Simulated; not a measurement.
**Glassy 91GeO2-6Al2O3-3Sc2O3 (mol %) (102 atoms) in motion**

The cell holds 102 atoms: 29 Ge, 4 Al, 2 Sc and 67 O. Cell: a = 11.376 Å, b = 11.376 Å, c = 11.376 Å, α = 90.0°, β = 90.0°, γ = 90.0°. 102 atoms (29 Ge, 4 Al, 2 Sc, 67 O) placed at random at 3.62 g/cm^3, melted at 4000 K for 10 ps at fixed volume with the Morse and Coulomb pair potential with partial charges (Pedone, Malavasi, Menziani, Cormack and Segre, J. Phys. Chem. B 110, 11780 (2006)). Quenched from 2500 K to 300 K at 50 K/ps and fixed volume, held 10 ps at zero pressure.

| Quantity | Value |
| --- | --- |
| method | Kohn-Sham DFT, PBE, PAW (set soft_2), plane waves |
| program | unnamed code |
| settings of one run | cutoff 420 eV, 1×1×1 k-mesh, Gaussian occupations, smearing width 0.025 eV, threads 4, repeats 1×1×1 |
| cost | 3 runs, 28 min in all on 4 threads of Intel Xeon Platinum 8175M at 2.50GHz (Skylake/Cascade Lake), shared host (the runs of this entry) |
| notes | One k-point samples the zone, so gaps and level spacings can miss the band edges. The run spans 0.18 ps, too short for its means to be equilibrium values. The highest filled and lowest empty levels differ by 1.59 eV (at Γ alone); a semilocal functional tends to put such gaps too low. In a disordered cell it changes from sample to sample, and tail or defect levels can set it. The pressure of a single frame lacks the kinetic term, about 0.61 GPa here. Only the Γ point is sampled, in a cell whose shortest periodic width is 11 Å. |
| mean temperature, second half | 638.6 K |
| temperature swing, second half | 37.34 K |
| slope of the conserved energy against time, by least squares | 0.0076 meV/atom/ps |
| free energy per atom | -1656.7996 eV/atom |
| pressure | -0.002667 GPa |
| r.m.s. force component | 1.095 eV/Å |
| spacing of highest filled and lowest empty level | 1.589 eV |
| wall time of the 3 DFT runs | 28 min |

Over the second half of 180 fs the temperature averages 639 K with swings of 37 K r.m.s. The conserved energy stays within 0.11 meV/atom, peak to peak. The mean temperature of 639 K lies well off the 300 K of the input: without a thermostat, the energy that the start releases heats the cell.

[Hosts, paths, dates, database ids (printed as entryN), source tags and the programs' standing remarks are cut or masked in the printed files.]
